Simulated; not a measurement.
## From PBEsol to G0W0: PdS2 (layers cut from the bulk crystal)

Wanted: the fundamental gap of PdS2 (layers cut from the bulk crystal) with a many-body correction, and what it costs.

Method: PBEsol, then G0W0 on it, plane waves, PAW.

## 1. Starting point

The cell holds 12 atoms: 8 S and 4 Pd. Cell: a = 5.460 Å, b = 5.541 Å, c = 37.000 Å, α = 90.0°, β = 90.0°, γ = 90.0°. It derives from PdS2. Regions: layer 1, 6 atoms (4 S and 2 Pd); layer 2, 6 atoms (4 S and 2 Pd). Vacuum lies along c.

Coordinates:

```cif
data_structure
_symmetry_space_group_name_H-M 'P 1'
_symmetry_Int_Tables_number 1
_cell_length_a 5.4600
_cell_length_b 5.5410
_cell_length_c 37.0000
_cell_angle_alpha 90.000
_cell_angle_beta 90.000
_cell_angle_gamma 90.000
_cell_volume 1119.39
loop_
_atom_site_label
_atom_site_type_symbol
_atom_site_fract_x
_atom_site_fract_y
_atom_site_fract_z
_atom_site_occupancy
S1 S 0.39300 0.88800 0.43385 1
S2 S 0.10700 0.38800 0.43385 1
Pd3 Pd 0.50000 0.50000 0.44911 1
Pd4 Pd 0.00000 0.00000 0.44911 1
S5 S 0.60700 0.11200 0.46438 1
S6 S 0.89300 0.61200 0.46438 1
S7 S 0.10700 0.11200 0.53562 1
S8 S 0.39300 0.61200 0.53562 1
Pd9 Pd 0.50000 0.00000 0.55089 1
Pd10 Pd 0.00000 0.50000 0.55089 1
S11 S 0.60700 0.38800 0.56615 1
S12 S 0.89300 0.88800 0.56615 1
```

The start is a generated structure, not a measured one. At the settings of the band run the largest force is still 0.07 eV/Å. The default PAW set here is soft_2. Its files were made with PBE. The Coulomb interaction is cut off across the vacuum.

## 2. Relaxation

A relaxation at this level of theory: leftover forces would pass straight into the levels.

This step: DFT, PBEsol-D3(BJ), plane waves, PAW.

Input file input.yaml:

```yaml
crystal:
  lattice:
    - [5.46, 0.0, 0.0]
    - [0.0, 5.541, 0.0]
    - [0.0, 0.0, 37.0]
  atoms:
    - { symbol: S, position: [0.393, 0.888, 0.4338493207] }
    - { symbol: S, position: [0.107, 0.388, 0.4338493207] }
    - { symbol: Pd, position: [0.5, 0.5, 0.4491148643] }
    - { symbol: Pd, position: [0.0, 0.0, 0.4491148643] }
    - { symbol: S, position: [0.607, 0.112, 0.4643804078] }
    - { symbol: S, position: [0.893, 0.612, 0.4643804078] }
    - { symbol: S, position: [0.107, 0.112, 0.5356195922] }
    - { symbol: S, position: [0.393, 0.612, 0.5356195922] }
    - { symbol: Pd, position: [0.5, 0.0, 0.5508851357] }
    - { symbol: Pd, position: [0.0, 0.5, 0.5508851357] }
    - { symbol: S, position: [0.607, 0.388, 0.5661506793] }
    - { symbol: S, position: [0.893, 0.888, 0.5661506793] }
  periodic: [true, true, false]
kpoints:
  mp_grid: { grid: [4, 4, 1] }
hamiltonian:
  xc: pbesol
  dispersion: d3bj
scf:
  occupations: { method: fermi_dirac, width: 0.02 }
relax:
  f_tol: 0.01
  max_steps: 100
  cell: {}
```

Launch:

```
$ dft run input.yaml --threads 4 --pin off --max-ram 17510MiB --backend cpu --events-out ev --progress --plain --runs-dir out
```

Numbers of over 12 decimals in the logs are rounded to 6 here.

Output:

```text
Engine: dft, aarch64-unknown-linux-gnu
Pseudopotentials: kind: paw
Pseudopotential: S, paw, valence charge 6, recommended cutoff 420 eV (normal), S.paw
Pseudopotential: Pd, paw, valence charge 18, recommended cutoff 420 eV (normal), Pd.paw
Functional definition: PBEsol
  exchange = pbesol_x
  correlation = pbesol_c
Crystal: 12 atoms, lattice volume = 1119.393 Å³
Basis set: ecut = 420 eV, 21831 PW (Γ), exchange–correlation on 80×80×500 points (8 copies of the dense FFT grid, shifted against one another)
Bands: 72, of which v1, the nominal top of the filled ones, is band 60 counted from 1 (59 counted from 0)
Symmetry: 4 space group operations
Space group: Pca21 (ITA 29), of the structure as read, at distance tolerance 1.0e-4 Å
k-points: 9 of 16 (time reversal used)
Non-local potential: S, projectors of the file, l = 0: 2, l = 1: 2, l = 2: 2
Non-local potential: Pd, projectors of the file, l = 0: 2, l = 1: 2, l = 2: 2, l = 3: 1
PAW form: soft (Blöchl's): semilocal exchange-correlation on the pseudo side does not see the compensation charge
PAW frozen core: S, regenerated for the run's functional, and the local potential with it (the file was generated under x = pbe(κ = 0.804, μ = 0.219515), c = pbe(β = 0.066725))
PAW frozen core: Pd, regenerated for the run's functional, and the local potential with it (the file was generated under x = pbe(κ = 0.804, μ = 0.219515), c = pbe(β = 0.066725))
PAW one-centre angular grid: S, 110 points (default); XC on 64 Gauss nodes
PAW one-centre angular grid: Pd, 590 points (default); XC on 64 Gauss nodes
Initial density: superposition of atomic densities (neutral atoms: chi_scale 0, normalization atom), corrected by the library's trained network
Initial wavefunctions: pseudopotential atomic-orbital guess
Functional: x = pbesol(κ = 0.804, μ = 0.123457), c = pbesol(β = 0.046)
SCF iter   1: F=—  HF=-34712.000838 eV  |F-HF|=—  |Δ(HF+E_count)|=         —  Δρ=3.35e-3  dr2=1.12e-1  ethr=1.77e-3  ⟨swp⟩=16.7  Hψ=4808  notcnv=0  defer=3
preconditioner: auto → Resta (q_TF=auto, 1.880 Å⁻¹)  ε∞=2.5  [insulator: Δε(μ)=0.525 eV  Ē_g=8.415 eV  σ=0.020 eV  W_gap=1.00  n_scr=134 (ndim 8)  ℏωp=10.4 eV  f_vac=0.773  D(μ)=0.00/eV (n_scr^D=0)  ε∞_Penn≈2.5  vacuum switching on, ρ_ref=5.1e-3 e/Å³]
SCF iter   2: F=—  HF=-34711.982705 eV  |F-HF|=—  |Δ(HF+E_count)|=   1.81e-2  Δρ=1.73e-3  dr2=3.71e-2  ethr=9.34e-5  ⟨swp⟩=3.9  Hψ=1639  notcnv=0  defer=40
SCF iter   3: F=—  HF=-34711.978162 eV  |F-HF|=—  |Δ(HF+E_count)|=   4.54e-3  Δρ=1.00e-3  dr2=9.98e-3  ethr=3.09e-5  ⟨swp⟩=3.3  Hψ=1448  notcnv=0  defer=40
SCF iter   4: F=—  HF=-34711.977260 eV  |F-HF|=—  |Δ(HF+E_count)|=   9.01e-4  Δρ=3.82e-4  dr2=1.35e-3  ethr=8.32e-6  ⟨swp⟩=2.8  Hψ=1060  notcnv=0  defer=40
SCF iter   5: F=—  HF=-34711.977323 eV  |F-HF|=—  |Δ(HF+E_count)|=   6.32e-5  Δρ=6.39e-5  dr2=6.37e-5  ethr=1.13e-6  ⟨swp⟩=3.2  Hψ=1326  notcnv=0  defer=40
SCF iter   6: F=—  HF=-34711.976883 eV  |F-HF|=—  |Δ(HF+E_count)|=   4.40e-4  Δρ=2.13e-5  dr2=5.38e-6  ethr=5.31e-8  ⟨swp⟩=3.9  Hψ=1410  notcnv=0  defer=40
SCF iter   7: F=—  HF=-34711.976886 eV  |F-HF|=—  |Δ(HF+E_count)|=   3.19e-6  Δρ=6.43e-6  dr2=5.98e-7  ethr=4.49e-9  ⟨swp⟩=3.1  Hψ=1223  notcnv=0  defer=40
SCF iter   8: F=-34711.976887 eV  HF=-34711.976887 eV  |F-HF|=3.64e-8  |Δ(HF+E_count)|=   3.96e-7  Δρ=2.04e-6  dr2=4.75e-8  ethr=8.33e-11  ⟨swp⟩=6.9  Hψ=3177  notcnv=0
SCF 1 converged in 8 iterations: F = -34711.976887 eV  dr2 = 4.75e-8
  greatest PAW one-centre occupation: 0.999 electrons in one spin orbital (limit 2), on the Pd atom at site 9 (counted from 0), in its partial waves of l = 0
relax step   1: F+E_penalty+E_count = -34711.97688691 eV  Δ(F+E_penalty+E_count) = +0.000e0 eV  max|allowed force component| = 6.536e-1 eV/Å  Δτ_max = 0.0000 Å  P = -0.299 N/m  Ω = 1119.393 Å³  fix = [c, alpha, beta]  reactions: c +0.000 N/m  (8 SCF iters, dr2 threshold 1.00e-7 eV, accepted)
[...]
relax step   2: F+E_penalty+E_count = -34712.23725211 eV  Δ(F+E_penalty+E_count) = -2.604e-1 eV  max|allowed force component| = 2.328e-1 eV/Å  Δτ_max = 0.1958 Å  P = +0.336 N/m  Ω = 1099.540 Å³  energy of the carried Pulay correction = +8.095e-4 eV  fix = [c, alpha, beta]  reactions: c +0.000 N/m  (9 SCF iters, dr2 threshold 1.20e-6 eV, accepted)
[...]
relax step   3: F+E_penalty+E_count = -34712.13394078 eV  Δ(F+E_penalty+E_count) = +1.033e-1 eV  max|allowed force component| = 4.602e-1 eV/Å  Δτ_max = 0.1138 Å  P = -0.272 N/m  Ω = 1092.004 Å³  energy of the carried Pulay correction = +1.121e-3 eV  fix = [c, alpha, beta]  (10 SCF iters, dr2 threshold 1.20e-6 eV, rejected (line search))
[...]
relax step   4: F+E_penalty+E_count = -34712.26278647 eV  Δ(F+E_penalty+E_count) = -2.553e-2 eV  max|allowed force component| = 1.465e-2 eV/Å  Δτ_max = 0.0328 Å  P = +0.062 N/m  Ω = 1095.897 Å³  energy of the carried Pulay correction = +9.596e-4 eV  fix = [c, alpha, beta]  reactions: c +0.000 N/m  (12 SCF iters, accepted)
[...]
relax step   5: F+E_penalty+E_count = -34712.26302619 eV  Δ(F+E_penalty+E_count) = -2.397e-4 eV  max|allowed force component| = 8.183e-3 eV/Å  Δτ_max = 0.0079 Å  P = +0.022 N/m  Ω = 1095.316 Å³  energy of the carried Pulay correction = +9.836e-4 eV  fix = [c, alpha, beta]  reactions: c +0.000 N/m  (8 SCF iters, dr2 threshold 1.34e-8 eV, accepted)
[...]
relax step   6: F+E_penalty+E_count = -34712.26208923 eV  Δ(F+E_penalty+E_count) = +9.370e-4 eV  max|allowed force component| = 8.190e-3 eV/Å  Δτ_max = 0.0000 Å  P = +0.023 N/m  Ω = 1095.316 Å³  fix = [c, alpha, beta]  reactions: c +0.000 N/m  stress off target by 4.50e-2 N/m on what of the cell is left free  SCF on the basis re-selected at this cell (its energy is not comparable with the rows above)  (7 SCF iters)
basis re-selected at this cell: Δ(F+E_penalty+E_count) = +9.370e-4 eV, ΔP = +0.001 N/m vs the last step (what re-selecting the basis moved, of the pressure what is left beyond the Pulay correction that the steps carried, after the strain that the cell walked since its last selection, with what the two solves' SCF thresholds leave and, on support functions, any second-order correction that the steps lacked; it is no m [...]
SCF converged after 7 iterations
Free energy (F): -34712.262089 eV
Harris-Foulkes:  -34712.262089 eV  (|F-HF|=8.73e-11)
Internal energy: -34712.262089 eV  (E = F + TS)
E sigma→0 (E₀):  -34712.262089 eV
Entropy (-TS):   -0.000000 eV (-0.000 meV/atom)
Fermi energy:    -4.751999 eV
--- Per-component energies (eV) ---
  E_band       = -2998.017177
  E_kinetic    = 2912.452936
  E_local      = -326606.446007  (includes V_loc(G=0)·N_el)
  E_nonlocal   = 1105.659208
  E_hartree    = 161246.444395
  E_xc         = -1439.971654
  E_vxc        = -1544.062350  (∫ρ·V_xc dr)
  E_paw        = -19412.504529  (= ΣΔE_a)
  E_vpaw       = -1358.509671  (= ΣTr[D̂ρ^β])
  E_aug_tail   = 0.000805  (compensation charges beyond the density's cutoff)
  E_ewald      = 147483.187354
  E_disp       = -2.790288  (pairwise vdW)
  E_core_change = 1.705691  (= ΣΔE_core)
  E_smearing   = -0.000000  (= −TS)
  E_closure    = 0.000000  (closes the sum)
  Σ components = -34712.262089   (vs F -34712.262089, Δ=0.00e0)
--- Forces (eV/Å), atoms counted from 1 ---
  atom   1  S      0.00257609    -0.00164577     0.00079609
  atom   2  S     -0.00257609    -0.00164577     0.00079609
  atom   3  Pd    -0.00299541     0.00819052     0.00142902
  atom   4  Pd     0.00299541     0.00819052     0.00142902
  atom   5  S      0.00184137    -0.00654462    -0.00206397
  atom   6  S     -0.00184137    -0.00654462    -0.00206397
  atom   7  S      0.00184137    -0.00654462     0.00206397
  atom   8  S     -0.00184137    -0.00654462     0.00206397
  atom   9  Pd     0.00299541     0.00819052    -0.00142902
  atom  10  Pd    -0.00299541     0.00819052    -0.00142902
  atom  11  S     -0.00257609    -0.00164577    -0.00079609
  atom  12  S      0.00257609    -0.00164577    -0.00079609
  max |Σ_I F_I| component: 5.31e-7 eV/Å
--- 2D stress c σ (N/m, compression-positive) ---
        0.044951       0.000000       0.000000
        0.000000       0.000535       0.000000
        0.000000       0.000000       0.000000
  P = ½ c Tr σ = 0.0227 N/m
--- Relaxed structure (5 steps of the walk, 4 accepted, 1 SCFs on fresh bases) ---
  F+E_penalty+E_count = -34712.26208923 eV   max|allowed force component| = 8.190e-3 eV/Å   (the final SCF, on the basis selected at the relaxed cell)
  cell:  # Å, volume = 1095.3156 Å³
    - [5.395983, 0.0, 0.0]
    - [0.0, 5.486141, 0.0]
    - [0.0, 0.0, 37.0]
  atoms:
    - { symbol: S, position: [0.394720, 0.888092, 0.435085] }
    - { symbol: S, position: [0.105280, 0.388092, 0.435085] }
    - { symbol: Pd, position: [0.495391, 0.501752, 0.454395] }
    - { symbol: Pd, position: [0.00460875, 0.00175204, 0.454395] }
    - { symbol: S, position: [0.604355, 0.110156, 0.469462] }
    - { symbol: S, position: [0.895645, 0.610156, 0.469462] }
    - { symbol: S, position: [0.104355, 0.110156, 0.530538] }
    - { symbol: S, position: [0.395645, 0.610156, 0.530538] }
    - { symbol: Pd, position: [0.504609, 0.00175204, 0.545605] }
    - { symbol: Pd, position: [-0.00460875, 0.501752, 0.545605] }
    - { symbol: S, position: [0.605280, 0.388092, 0.564915] }
    - { symbol: S, position: [0.894720, 0.888092, 0.564915] }
```

Wall time 1.8 min (4 threads of Arm Neoverse V1, shared host); peak memory 2 GiB; 6.8 min of CPU time.

Relaxation path:

```
step  energy less that of the first step (eV)  largest force component (eV/Å)  volume (Å³)
   1                                   0.0000                          0.6536      1119.39
   2                                  -0.2604                          0.2328      1099.54
   3                                  -0.1571                          0.4602      1092.00
   4                                  -0.2859                          0.0147      1095.90
   5                                  -0.2861                          0.0082      1095.32
  6*                                  -0.2852                          0.0082      1095.32
```

Relaxation steps marked * repeat the geometry before them on a plane-wave basis chosen anew for their cell, so energy and pressure can jump there. Relaxation step 3 was tried and not accepted.

Forces are held to the 4 operations that the run works with; a distortion that breaks them can't arise in this run.

```
cell as run  before  after  change
      a (Å)   5.460  5.396  -1.2 %
      b (Å)   5.541  5.486  -1.0 %
```

The atoms that moved most (Å, along periodic axes as changes of fractional coordinates times the final cell, across vacuum about the mean position):

```
atom      dx      dy      dz  length
 Pd9   0.025   0.010  -0.195   0.197
Pd10  -0.025   0.010  -0.195   0.197
 Pd4   0.025   0.010   0.195   0.197
 Pd3  -0.025   0.010   0.195   0.197
  S5  -0.014  -0.010   0.188   0.189
  S6   0.014  -0.010   0.188   0.189
  S8   0.014  -0.010  -0.188   0.189
  S7  -0.014  -0.010  -0.188   0.189
```

## 3. The PBEsol band structure

Levels along a band path, at the cheap level, show where the edges lie and whether the meshes to come will hold them.

This step: DFT, PBEsol, plane waves, PAW.

The cell differs from the one that the last finished run ended in (c 37.000 → 32.800 Å).

Input file input.yaml:

```yaml
crystal:
  lattice:
    - [5.3959831651, 0.0, 0.0]
    - [0.0, 5.4861408946, 0.0]
    - [0.0, 0.0, 32.8]
  atoms:
    - { symbol: S, position: [0.3947201669, 0.8880918324, 0.4267730132] }
    - { symbol: S, position: [0.1052798331, 0.3880918324, 0.4267730132] }
    - { symbol: Pd, position: [0.4953912482, 0.5017520387, 0.4485558167] }
    - { symbol: Pd, position: [0.0046087518, 0.0017520387, 0.4485558167] }
    - { symbol: S, position: [0.6043545363, 0.1101561289, 0.4655518103] }
    - { symbol: S, position: [0.8956454637, 0.6101561289, 0.4655518103] }
    - { symbol: S, position: [0.1043545363, 0.1101561289, 0.5344481897] }
    - { symbol: S, position: [0.3956454637, 0.6101561289, 0.5344481897] }
    - { symbol: Pd, position: [0.5046087518, 0.0017520387, 0.5514441833] }
    - { symbol: Pd, position: [-0.0046087518, 0.5017520387, 0.5514441833] }
    - { symbol: S, position: [0.6052798331, 0.3880918324, 0.5732269868] }
    - { symbol: S, position: [0.8947201669, 0.8880918324, 0.5732269868] }
  periodic: [true, true, false]
kpoints:
  mp_grid: { grid: [4, 4, 1] }
  band_path:
    path: [[0, 0, 0], [0.5, 0, 0], [0.5, 0.5, 0], [0, 0.5, 0], [0, 0, 0]]
    npoints: 10
hamiltonian:
  xc: pbesol
scf:
  occupations: { method: fermi_dirac, width: 0.02 }
  n_extra_bands: 8
output:
  eigenvalues: true
  forces: true
  stress: true
  write_density: true
  write_potential: true
  elf: true
  volumetric_format: npy
```

Output:

```text
[...]
Crystal: 12 atoms, lattice volume = 970.982 Å³
Basis set: ecut = 420 eV, 18917 PW (Γ), exchange–correlation on 80×80×450 points (8 copies of the dense FFT grid, shifted against one another)
Bands: 68, of which v1, the nominal top of the filled ones, is band 60 counted from 1 (59 counted from 0)
Symmetry: 4 space group operations
[...]
k-points: 9 of 16 (time reversal used)
[...]
SCF iter   1: F=—  HF=-34709.498971 eV  |F-HF|=—  |Δ(HF+E_count)|=         —  Δρ=3.42e-3  dr2=1.04e-1  ethr=1.77e-3  ⟨swp⟩=17.9  Hψ=4711  notcnv=0
[...]
SCF iter   8: F=-34709.471805 eV  HF=-34709.471805 eV  |F-HF|=1.78e-8  |Δ(HF+E_count)|=   1.97e-7  Δρ=2.98e-6  dr2=5.35e-8  ethr=8.33e-11  ⟨swp⟩=21.7  Hψ=7999  notcnv=0
SCF 1 converged in 8 iterations: F = -34709.471805 eV  dr2 = 5.35e-8
[...]
NSCF: frozen V_eff on 41 k-points
SCF converged after 8 iterations
Free energy (F): -34709.471805 eV
[...]
Internal energy: -34709.471805 eV  (E = F + TS)
E sigma→0 (E₀):  -34709.471805 eV
Entropy (-TS):   -0.000000 eV (-0.000 meV/atom)
Fermi energy:    -4.751944 eV
[...]
--- Forces (eV/Å), atoms counted from 1 ---
  atom   1  S      0.00203672    -0.00055707    -0.07036926
  atom   2  S     -0.00203672    -0.00055707    -0.07036926
  atom   3  Pd    -0.00644352     0.00720338    -0.06710192
  atom   4  Pd     0.00644352     0.00720338    -0.06710192
  atom   5  S     -0.00077021    -0.00665096    -0.04167082
  atom   6  S      0.00077021    -0.00665096    -0.04167082
  atom   7  S     -0.00077021    -0.00665096     0.04167082
  atom   8  S      0.00077021    -0.00665096     0.04167082
  atom   9  Pd     0.00644352     0.00720338     0.06710192
  atom  10  Pd    -0.00644352     0.00720338     0.06710192
  atom  11  S     -0.00203672    -0.00055707     0.07036926
  atom  12  S      0.00203672    -0.00055707     0.07036926
  max |Σ_I F_I| component: 1.86e-5 eV/Å
--- 2D stress c σ (N/m, compression-positive) ---
        1.622584       0.000000       0.000000
        0.000000       1.574583       0.000000
        0.000000       0.000000       0.000000
  P = ½ c Tr σ = 1.5986 N/m
--- Band table (eV; the first three rows and the last of 9) ---
  k-point 0: bands = [... 56 lower, -6.3999, -6.0364, -5.9808, -5.0726, -3.6634, -3.6484, -3.4647, -3.0892, ... 4 higher]
  k-point 1: bands = [... 56 lower, -6.3884, -6.2230, -5.9030, -5.2247, -3.8545, -3.8537, -3.5885, -3.4809, ... 4 higher]
  k-point 2: bands = [... 56 lower, -5.8484, -5.8484, -5.7017, -5.7017, -3.8791, -3.8791, -3.8577, -3.8577, ... 4 higher]
  k-point 8: bands = [... 56 lower, -6.0772, -6.0772, -6.0772, -6.0772, -4.4045, -4.4045, -4.4045, -4.4045, ... 4 higher]
```

It took 66 s on 4 threads; peak memory 2.8 GiB; 4.2 min of CPU time.

The column dr2 measures how far the density is from self-consistency, as an energy; F and HF (Harris–Foulkes) agree once it is small.

Numbers from this step:

```yaml
filled_bands: 60
gap: 0.6227 eV
valence_top_at: Γ
conduction_bottom_at: k = (0.400, 0.500, 0.000)
least_direct_gap: 1.165 eV
cell_height: 32.8 Å
thickness_between_outer_atoms: 4.804 Å
ionisation_potential_top_face: 5.073 eV
electron_affinity_top_face: 4.450 eV
```

The gap is indirect, with the least direct gap 0.54 eV higher.

The electronic bands at the labelled points (eV, zero at the top of the highest nominally filled band):

```
  point  band 57  band 58  band 59  band 60  band 61  band 62  band 63  band 64
      Γ    -1.33    -0.96    -0.91     0.00     1.41     1.42     1.61     1.98
halfway    -1.28    -1.20    -0.75    -0.07     1.11     1.22     1.48     1.83
      X    -0.73    -0.73    -0.46    -0.46     1.01     1.01     1.11     1.11
halfway    -1.03    -1.03    -0.63    -0.63     0.94     0.94     1.08     1.08
      S    -1.00    -1.00    -1.00    -1.00     0.67     0.67     0.67     0.67
halfway    -0.98    -0.98    -0.92    -0.92     0.82     0.82     1.02     1.02
      Y    -0.78    -0.78    -0.63    -0.63     1.19     1.19     1.21     1.21
halfway    -1.32    -1.15    -0.83    -0.15     1.22     1.22     1.48     1.59
      Γ    -1.33    -0.96    -0.91     0.00     1.41     1.42     1.61     1.98
```

Electrostatic potential energy in the ca plane at fractional y = 0.002, with atoms of Pd within 0.2 Å of it. With pseudopotentials it is smooth inside the atoms' cores, unlike the true potential.

Values in eV, 8 rows by 16 columns, each cell a mean:
```
  0   0   0  -2 -32 -33  -3  -6 -21 -24  -1   0   0   0   0   0
  0   0   0  -1  -8 -11  -3  -2 -12 -15  -1   0   0   0   0   0
  0   0   0  -1  -6 -28  -7  -7 -23  -6  -1   0   0   0   0   0
  0   0   0  -4 -13 -30  -7 -22 -46 -12   0   0   0   0   0   0
  0   0   0 -11 -31  -9  -3 -18 -42  -9   0   0   0   0   0   0
  0   0   0  -7 -18  -4  -2  -7 -11  -2   0   0   0   0   0   0
  0   0   0  -2 -17 -16  -3 -24 -15  -2   0   0   0   0   0   0
  0   0   0  -3 -37 -38  -4 -24 -20  -8  -1   0   0   0   0   0
```
Columns run along c (16.0 Å, from fractional 0.30 to 0.79 of the cell; values clipped at the 3rd and 97th percentile), rows up along a (5.4 Å). Atoms in or near the plane, at fractional coordinates: Pd at (0.45, 0.00), Pd at (0.55, 0.50).

ELF in the ca plane at fractional y = 0.002, with atoms of Pd within 0.2 Å of it. It is the smooth field of the valence electrons, not physical close to the nuclei.

Ten even steps from '0' (0.00) to '9' (0.91), each cell a mean:
```
00000000123454553125767888999741000000000000
00000000122344432101235778999631000000000000
00000000011222344200024789987410000000000000
00000000000136888620123466653100000000000000
00000000011247889841233332211000000000000000
00000013455567779941355553210000000000000000
00000136898888889831453354321000000000000000
00000257999888766511354454321000000000000000
00000147999877532101234443221000000000000000
00000024789887410013443222100000000000000000
00000001356654211037887531000000000000000000
00000000122233332159988642110000000000000000
00000000012355552169977765554210000000000000
00000000123553453148988888998631000000000000
```
Columns run along c (16.0 Å, from fractional 0.30 to 0.79 of the cell), rows up along a (5.4 Å). Atoms in or near the plane, at fractional coordinates: Pd at (0.45, 0.00), Pd at (0.55, 0.50).

(Continued in part 2 of 2.)

[Paths, hosts, dates, memory and timing lines, banners, echoed tables and standing remarks are left out of the program output.]

[Logs are printed without paths, hosts, clocks, repeated set-up lines and the standing remarks that a program may print on its own settings, such as how far it seeks lower states.]

[Runs of the session that timed out or met a known fault of the program may be left out.]

[Cells called generated may have been cut or substituted from an entry of the Crystallography Open Database or the Materials Project.]

[Hosts, paths, dates, database ids (printed as entryN), source tags and the programs' standing remarks are cut or masked in the printed files.]
